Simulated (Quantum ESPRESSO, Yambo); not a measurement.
# Excitons of WO3 (P4/nmm) on ever denser meshes, part 3 of 4

Aim: the absorption spectrum of WO3 (P4/nmm) with electron-hole interaction, and what each part of the kernel does.

Quantum ESPRESSO 7.5 and Yambo 5.3.0; PBEsol and many-body steps on it, plane waves. Known limits of the many-body steps: not at the basis limit; no spin-orbit coupling; coarse k mesh; bindings not settled in the k mesh.

So far. Step 11 (Finite momentum (q 3)): The lowest state lies at 1.038 eV.

The database entry behind the starting cell lists a temperature of 1200 K, so it need not match the best structure at ambient conditions.

### Step 12. RPA with local fields (no direct term)

Level of this step: Bethe-Salpeter equation on PBEsol with a scissors shift, plane waves, norm-conserving pseudopotentials (Yambo).

bse10.in

```
optics
bss
bse
em1s
dipoles
rim_cut
RandQpts= 1000000
RandGvec= 1 RL
Chimod= "HARTREE"
BSKmod= "HARTREE"
BSEmod= "resonant"
BSSmod= "h"
BSENGexx= 30 Ry
BSENGBlk= 6 Ry
% BSEQptR
 1 | 1 |
%
% BSEBands
 17 | 40 |
%
% BEnRange
 0 | 7 | eV
%
% BDmRange
 0.1 | 0.1 | eV
%
BEnSteps= 141
% BLongDir
 1 | 0 | 0 |
%
% BndsRnXs
 1 | 107 |
%
NGsBlkXs= 6 Ry
% LongDrXs
 1 | 1 | 1 |
%
% KfnQP_E
 1.128 | 1.0 | 1.0 |
%
BSHayTrs= -0.02
```

Launch:

```
> OMP_NUM_THREADS=1 mpirun -n 4 yambo -F bse10.in -J bse10,bse3_W -C bse10 > bse10.log
```

The log of the run:

```text
 Yambo, version 5.3.0

 [02] CORE Variables Setup
 =========================

  [... cell, symmetries and grids as in the set-up ...]

  [02.05] Energies & Occupations
  ==============================

  [X] === General ===
  [X] Electronic Temperature                        :  0.000000  0.000000 [eV K]
  [X] Bosonic    Temperature                        :  0.000000  0.000000 [eV K]
  [X] Finite Temperature mode                       : no
  [X] El. density                                   :  0.57836E+24 [cm-3]
[...]
[08.02] BSE solver(s) @q1
  =========================

  [08.03] Haydock Solver in the optics basis @q1 using the hermitian scheme
  =========================================================================

  Accuracy (requested)      : -0.020000 [o/o]

  [WARNING] [EPS_extend] Possible inaccuracy in the EPS prolungation

  [WARNING] [EPS_extend] Possible inaccuracy in the EPS prolungation

  [WARNING] [EPS_extend] Possible inaccuracy in the EPS prolungation

[...]
[WARNING] [EPS_extend] Possible inaccuracy in the EPS prolungation

  [WARNING] [EPS_extend] Possible inaccuracy in the EPS prolungation
  Iterations                :   92

 [11] Game Over & Game summary
```

This step gave:

```yaml
transitions_in_the_window: 2048
direct_gap_of_the_transition_levels: 1.722 eV
```

### Step 13. Bands beyond the database

bse11.in

```
optics
bss
bse
em1s
dipoles
rim_cut
RandQpts= 1000000
RandGvec= 1 RL
Chimod= "HARTREE"
BSKmod= "SEX"
BSEmod= "resonant"
BSSmod= "d"
BSENGexx= 30 Ry
BSENGBlk= 6 Ry
% BSEQptR
 1 | 1 |
%
% BSEBands
 32 | 215 |
%
% BEnRange
 0 | 5 | eV
%
% BDmRange
 0.1 | 0.1 | eV
%
BEnSteps= 101
% BLongDir
 1 | 0 | 0 |
%
% BndsRnXs
 1 | 107 |
%
NGsBlkXs= 6 Ry
% LongDrXs
 1 | 1 | 1 |
%
% KfnQP_E
 1.128 | 1.0 | 1.0 |
%
WRbsWF
```

Launch:

```
> OMP_NUM_THREADS=1 mpirun -n 4 yambo -F bse11.in -J bse11,bse3_W -C bse11 > bse11.log
```

The log of the run:

```text
 Yambo, version 5.3.0

 [02] CORE Variables Setup
 =========================

  [... cell, symmetries and grids as in the set-up ...]

  [02.05] Energies & Occupations
  ==============================

  [X] === General ===
  [X] Electronic Temperature                        :  0.000000  0.000000 [eV K]
  [X] Bosonic    Temperature                        :  0.000000  0.000000 [eV K]
  [X] Finite Temperature mode                       : no
  [X] El. density                                   :  0.57836E+24 [cm-3]
  [X] Fermi Level                                   :  6.019309 [eV]

  [X] === Gaps and Widths ===
  [X] Conduction Band Min                           :  0.585794 [eV]
  [X] Valence Band Max                              :  0.000000 [eV]
  [X] Filled Bands                                  :   32
  [X] Empty Bands                                   :   33  195
  [X] Direct Gap                                    :  0.593576 [eV]
  [X] Direct Gap localized at k                     :  1
  [X] Indirect Gap                                  :  0.585794 [eV]
  [X] Indirect Gap between kpts                     :  3  1
  [X] Last valence band width                       :  1.413550 [eV]
  [X] 1st conduction band width                     :  3.319761 [eV]

 [03] Transferred momenta grid and indexing
 ==========================================

 IBZ Q-points                                      :   9
 BZ  Q-points                                      :  16

 K/Q-points units:
 rlu = crystal or reduced units; cc = cartesian coordinates; iku = interal k-units

 Q [1]          [rlu]:  0.000000  0.000000  0.000000
 Q [2]          [rlu]:  0.000000  0.000000  0.250000
 Q [3]          [rlu]:  0.000000  0.000000 -0.500000
[...]
-5.697952 -4.109882 -4.109882 -3.306630 -2.944853 -2.944853 -2.720244 -2.720244
[...]
Eqp @ K [2]
[...]
Eqp @ K [3]
[...]
Eqp @ K [4]
[...]
Eqp @ K [5]
[...]
[... 3 further k-points ...]
  Eqp @ K [9]
[...]
15.95143  15.95143  16.11523  16.11523  17.72052  17.72052  18.89979  18.89979
   19.52807  19.52807  20.62294  20.62294  23.42743  23.42743  23.83481  23.83481

 [06] Dipoles
 ============

  [06.01] Setup: observables and procedures
  =========================================

  [WARNING] [r,Vnl^pseudo] included in position and velocity dipoles.

  [WARNING] In case H contains other non local terms, these are neglected

 [07] Static Dielectric Matrix
 =============================

 [08] Bethe Salpeter Equation driver
 ===================================

  [08.01] Bethe Salpeter Equation @q1
  ===================================

   [08.01.01] Transition pre-analysis @q1
   ======================================

   [08.01.02] Transition Groups build-up @q1
   =========================================

   [BSK] Transition groups (total):  18
   [BSK] Size (resonant):  2628
   [BSK]         (total):  2628
   [BSK] N. of matrices :  1

   [08.01.03] Loading Dipoles @q1
   ==============================

   [RD./bse3_W//ndb.dipoles]-------------------------------------------------------
    Brillouin Zone Q/K grids (IBZ/BZ)                :   9  16   9  16
    RL vectors                                       :   9341 [WF]
    Electronic Temperature                           :  0.000000 [K]
    Bosonic    Temperature                           :  0.000000 [K]
    *ERR*DIP band range                              :    1  107
    DIP band range limits                            :   32   33
    DIP e/h energy range                             : -1.000000 -1.000000 [eV]
    RL vectors in the sum                            :   9341

[ERROR] STOP signal received while in[08.01.03] Loading Dipoles @q1
[ERROR] [DIP] Header not correct or missing while reading dipoles
```

The run stopped with an error.

The program's words: [ERROR] STOP signal received while in[08.01.03] Loading Dipoles @q1 [ERROR] [DIP] Header not correct or missing while reading dipoles

The fault put into this input: bands beyond the database.

### Step 14. Empty states on the mesh, 4×4×4 mesh, 73 bands

This step: Quantum ESPRESSO 7.5; DFT, PBEsol, plane waves, norm-conserving pseudopotentials.

pw.in

```
&control
  calculation = 'nscf'
  prefix = 'x'
  outdir = 'o'
  pseudo_dir = 'pseudo'
/
&system
  ibrav = 0
  nat = 8
  ntyp = 2
  ecutwfc = 72.0
  nbnd = 73
  force_symmorphic = .true.
/
&electrons
  conv_thr = 1e-9
  electron_maxstep = 80
  diago_full_acc = .true.
  diago_thr_init = 5e-6
/
ATOMIC_SPECIES
  W 183.84 W.upf
  O 15.999 O.upf
CELL_PARAMETERS angstrom
  5.3031000000 0.0000000000 0.0000000000
  0.0000000000 5.3031000000 0.0000000000
  0.0000000000 0.0000000000 3.9348000000
ATOMIC_POSITIONS crystal
  W 0.5000000000 0.0000000000 0.9345069665
  W 0.0000000000 0.5000000000 0.0654930335
  O 0.2500000000 0.7500000000 0.0000000000
  O 0.7500000000 0.7500000000 0.0000000000
  O 0.7500000000 0.2500000000 0.0000000000
  O 0.2500000000 0.2500000000 0.0000000000
  O 0.5000000000 0.0000000000 0.4894720583
  O 0.0000000000 0.5000000000 0.5105279417
K_POINTS automatic
  4 4 4 0 0 0
```

Launch:

```
> OMP_NUM_THREADS=1 mpirun -n 4 pw.x -nk 4 -in pw.in > pw.out
```

The log of the run:

```text
[banner, memory and clock lines left out]
Program PWSCF v.7.5 starts

     Atomic positions and unit cell read from directory:
     o/x.save/

     Message from routine setup:
     using ibrav=0 with symmetry is DISCOURAGED, use correct ibrav instead

     G-vector sticks info

     bravais-lattice index     =            0
     lattice parameter (alat)  =      10.0214  a.u.
     unit-cell volume          =     746.7563 (a.u.)^3
     number of atoms/cell      =            8
     number of atomic types    =            2
     number of electrons       =        64.00
[...]
0.3214   1.9094   1.9094   2.7127   3.0745   3.0745   3.2991   3.2991
[...]
32.6651

          k = 0.0000 0.0000 0.3369 (  7720 PWs)   bands (ev):

[...]
33.3761

          k = 0.0000 0.0000-0.6739 (  7740 PWs)   bands (ev):

[...]
23.4453  23.4453  25.9706  27.0740  27.0740  27.1291  27.4493  27.9920
    29.5741  30.0427  30.2861  30.9516  30.9516  32.7378  33.2714  33.2715
    33.7080

          k = 0.0000 0.2500 0.0000 (  7687 PWs)   bands (ev):

     [... further k-points ...]

     highest occupied, lowest unoccupied level (ev):     6.0193    6.6051

     XML data file, pseudopotentials, collected wavefunctions
```

Wall time 25 s (4 MPI ranks); peak memory 0.49 GiB.

This step gave:

```yaml
gap: 0.5858 eV
k_of_the_valence_top: 0, 0, -0.5
k_of_the_conduction_bottom: 0, 0, 0
least_direct_gap: 0.5936 eV
k_points_computed: 18
lowest_point_of_the_top_converged_band_above_the_valence_top: 25.37 eV
```

On this mesh the gap is 0.586 eV.

### Step 15. Conversion and set-up

This step: Yambo 5.3.0; conversion and set-up on PBEsol, plane waves, norm-conserving pseudopotentials.

Launch:

```
> (cd o/x.save; p2y > p2y.log; mv SAVE ../..); yambo > setup.log
```

The log of the run:

```text
 Yambo, version 5.3.0

 [02] CORE Variables Setup
 =========================

  [02.01] Unit cells
  ==================

  Cell kind             :  Unknown
  Atoms in the cell     :  W  O
  number of W  atoms    :  2
  number of O  atoms    :   6

  List of atomic masses
  Mass of W     :  183.8400
  Mass of O     :  15.99900

  List of atomic coordinates    : [cc]
  W1       :  5.010703  0.000000  6.948708  order 1
  W2       :  0.000000  5.010703  0.486986  order 2
  O1       :  2.505352  7.516055  0.000000  order 3
  O2       :  7.516055  7.516055  0.000000  order 4
[...]
K/Q-points units:
 rlu = crystal or reduced units; cc = cartesian coordinates; iku = interal k-units

 Q [ 1]         [rlu]:  0.000000  0.000000  0.000000
 Q [ 2]         [rlu]:  0.000000  0.000000  0.250000
 Q [ 3]         [rlu]:  0.000000  0.000000 -0.500000
[...]
Q [ 8]         [rlu]:  0.000000 -0.500000  0.250000
 Q [ 9]         [rlu]:  0.000000 -0.500000 -0.500000
 Q [10]         [rlu]:  0.250000  0.250000  0.000000
     [... 6 further rows ...]
 Q [17]         [rlu]: -0.500000 -0.500000  0.250000
 Q [18]         [rlu]: -0.500000 -0.500000 -0.500000

  [03.01] X indexes
  =================

   [03.01.01] Sigma indexes
   ========================

 [06] Game Over & Game summary
```

### Step 16. k mesh (4×4×4)

This step: Bethe-Salpeter equation on PBEsol with a scissors shift, plane waves, norm-conserving pseudopotentials.

bse13.in

```
optics
bss
bse
em1s
dipoles
rim_cut
RandQpts= 1000000
RandGvec= 1 RL
Chimod= "HARTREE"
BSKmod= "SEX"
BSEmod= "resonant"
BSSmod= "h"
BSENGexx= 30 Ry
BSENGBlk= 4 Ry
% BSEQptR
 1 | 1 |
%
% BSEBands
 18 | 40 |
%
% BEnRange
 0 | 6 | eV
%
% BDmRange
 0.1 | 0.1 | eV
%
BEnSteps= 121
% BLongDir
 1 | 0 | 0 |
%
% BndsRnXs
 1 | 73 |
%
NGsBlkXs= 4 Ry
% LongDrXs
 1 | 1 | 1 |
%
% KfnQP_E
 1.128 | 1.0 | 1.0 |
%
BSHayTrs= -0.02
```

Launch:

```
> OMP_NUM_THREADS=1 mpirun -n 4 yambo -F bse13.in -J bse13 -C bse13 > bse13.log
```

The log of the run:

```text
 Yambo, version 5.3.0

 [02] CORE Variables Setup
 =========================

  [... cell, symmetries and grids as in the set-up ...]

  [02.05] Energies & Occupations
  ==============================

  [X] === General ===
  [X] Electronic Temperature                        :  0.000000  0.000000 [eV K]
  [X] Bosonic    Temperature                        :  0.000000  0.000000 [eV K]
  [X] Finite Temperature mode                       : no
  [X] El. density                                   :  0.57836E+24 [cm-3]
[...]
============================

   [08.01.07] Haydock Solver in the optics basis @q1 using the hermitian scheme
   ============================================================================

   Accuracy (requested)      : -0.020000 [o/o]

   [WARNING] [EPS_extend] Possible inaccuracy in the EPS prolungation

   [WARNING] [EPS_extend] Possible inaccuracy in the EPS prolungation

   [WARNING] [EPS_extend] Possible inaccuracy in the EPS prolungation

[...]
[WARNING] [EPS_extend] Possible inaccuracy in the EPS prolungation

   [WARNING] [EPS_extend] Possible inaccuracy in the EPS prolungation
   Iterations                :  127

 [11] Game Over & Game summary
```

This step gave:

```
transitions in the window           : 7680
direct gap of the transition levels : 1.722 eV
```

The window of bands is narrower than in the first exciton run, so this row is not like for like with it.

The program warns that the window of bands cuts a degenerate level, which breaks the symmetry of states and spectrum.

### Step 17. Empty states on the mesh, 4×4×6 mesh, 73 bands

This step: Quantum ESPRESSO 7.5; DFT, PBEsol, plane waves, norm-conserving pseudopotentials.

pw.in: that of step 14 with these lines changed.

```diff
@@ -37,2 +37,2 @@
 K_POINTS automatic
-  4 4 4 0 0 0
+  4 4 6 0 0 0
```

Launch:

```
> OMP_NUM_THREADS=1 mpirun -n 4 pw.x -nk 4 -in pw.in > pw.out
```

The log of the run:

```text
[banner, memory and clock lines left out]
Program PWSCF v.7.5 starts

     Atomic positions and unit cell read from directory:
     o/x.save/

     Message from routine setup:
     using ibrav=0 with symmetry is DISCOURAGED, use correct ibrav instead

     G-vector sticks info

     bravais-lattice index     =            0
     lattice parameter (alat)  =      10.0214  a.u.
     unit-cell volume          =     746.7563 (a.u.)^3
     number of atoms/cell      =            8
     number of atomic types    =            2
     number of electrons       =        64.00
[...]
0.3214   1.9094   1.9094   2.7127   3.0745   3.0745   3.2991   3.2991
[...]
32.6651

          k = 0.0000 0.0000 0.2246 (  7684 PWs)   bands (ev):

[...]
33.3279

          k = 0.0000 0.0000 0.4492 (  7732 PWs)   bands (ev):

[...]
24.2631  24.2631  25.8280  26.3159  27.1872  27.1872  27.8911  27.9949
    28.6744  30.2542  31.3051  31.3051  31.3774  31.6467  33.2666  33.2667
    33.5347

          k = 0.0000 0.0000-0.6739 (  7740 PWs)   bands (ev):

     [... further k-points ...]

     highest occupied, lowest unoccupied level (ev):     6.0193    6.6051

     XML data file, pseudopotentials, collected wavefunctions
```

Wall time 32 s (4 MPI ranks); peak memory 0.49 GiB; 2.1 min of CPU time.

This step gave:

```
gap                                                           : 0.5858 eV
k of the valence top                                          : 0, 0, -0.5
k of the conduction bottom                                    : 0, 0, 0
least direct gap                                              : 0.5936 eV
k points computed                                             : 24
lowest point of the top converged band, above the valence top : 25.37 eV
```

On this mesh the gap is 0.586 eV.

### Step 18. Conversion and set-up

This step: Yambo 5.3.0; conversion and set-up on PBEsol, plane waves, norm-conserving pseudopotentials.

Launch:

```
> (cd o/x.save; p2y > p2y.log; mv SAVE ../..); yambo > setup.log
```

The log of the run:

```text
 Yambo, version 5.3.0

 [02] CORE Variables Setup
 =========================

  [02.01] Unit cells
  ==================

  Cell kind             :  Unknown
  Atoms in the cell     :  W  O
  number of W  atoms    :  2
  number of O  atoms    :   6

  List of atomic masses
  Mass of W     :  183.8400
  Mass of O     :  15.99900

  List of atomic coordinates    : [cc]
  W1       :  5.010703  0.000000  6.948708  order 1
  W2       :  0.000000  5.010703  0.486986  order 2
  O1       :  2.505352  7.516055  0.000000  order 3
  O2       :  7.516055  7.516055  0.000000  order 4
[...]
K/Q-points units:
 rlu = crystal or reduced units; cc = cartesian coordinates; iku = interal k-units

 Q [ 1]         [rlu]:  0.000000  0.000000  0.000000
 Q [ 2]         [rlu]:  0.000000  0.000000  0.166667
 Q [ 3]         [rlu]:  0.000000  0.000000  0.333333
[...]
Q [ 8]         [rlu]:  0.000000  0.250000 -0.500000
 Q [ 9]         [rlu]:  0.000000 -0.500000  0.000000
 Q [10]         [rlu]:  0.000000 -0.500000  0.166667
     [... 12 further rows ...]
 Q [23]         [rlu]: -0.500000 -0.500000  0.333333
 Q [24]         [rlu]: -0.500000 -0.500000 -0.500000

  [03.01] X indexes
  =================

   [03.01.01] Sigma indexes
   ========================

 [06] Game Over & Game summary
```

(Continued in part 4 of 4.)

[Paths, hosts, dates, memory and timing lines, banners, echoed tables and standing remarks are left out of the program output.]

[Logs are printed without paths, hosts, clocks, repeated set-up lines and the standing remarks that a program may print on its own settings, such as how far it seeks lower states.]

[Runs of the session that timed out or met a known fault of the program may be left out.]

[Hosts, paths, dates, database ids (printed as entryN), source tags and the programs' standing remarks are cut or masked in the printed files.]
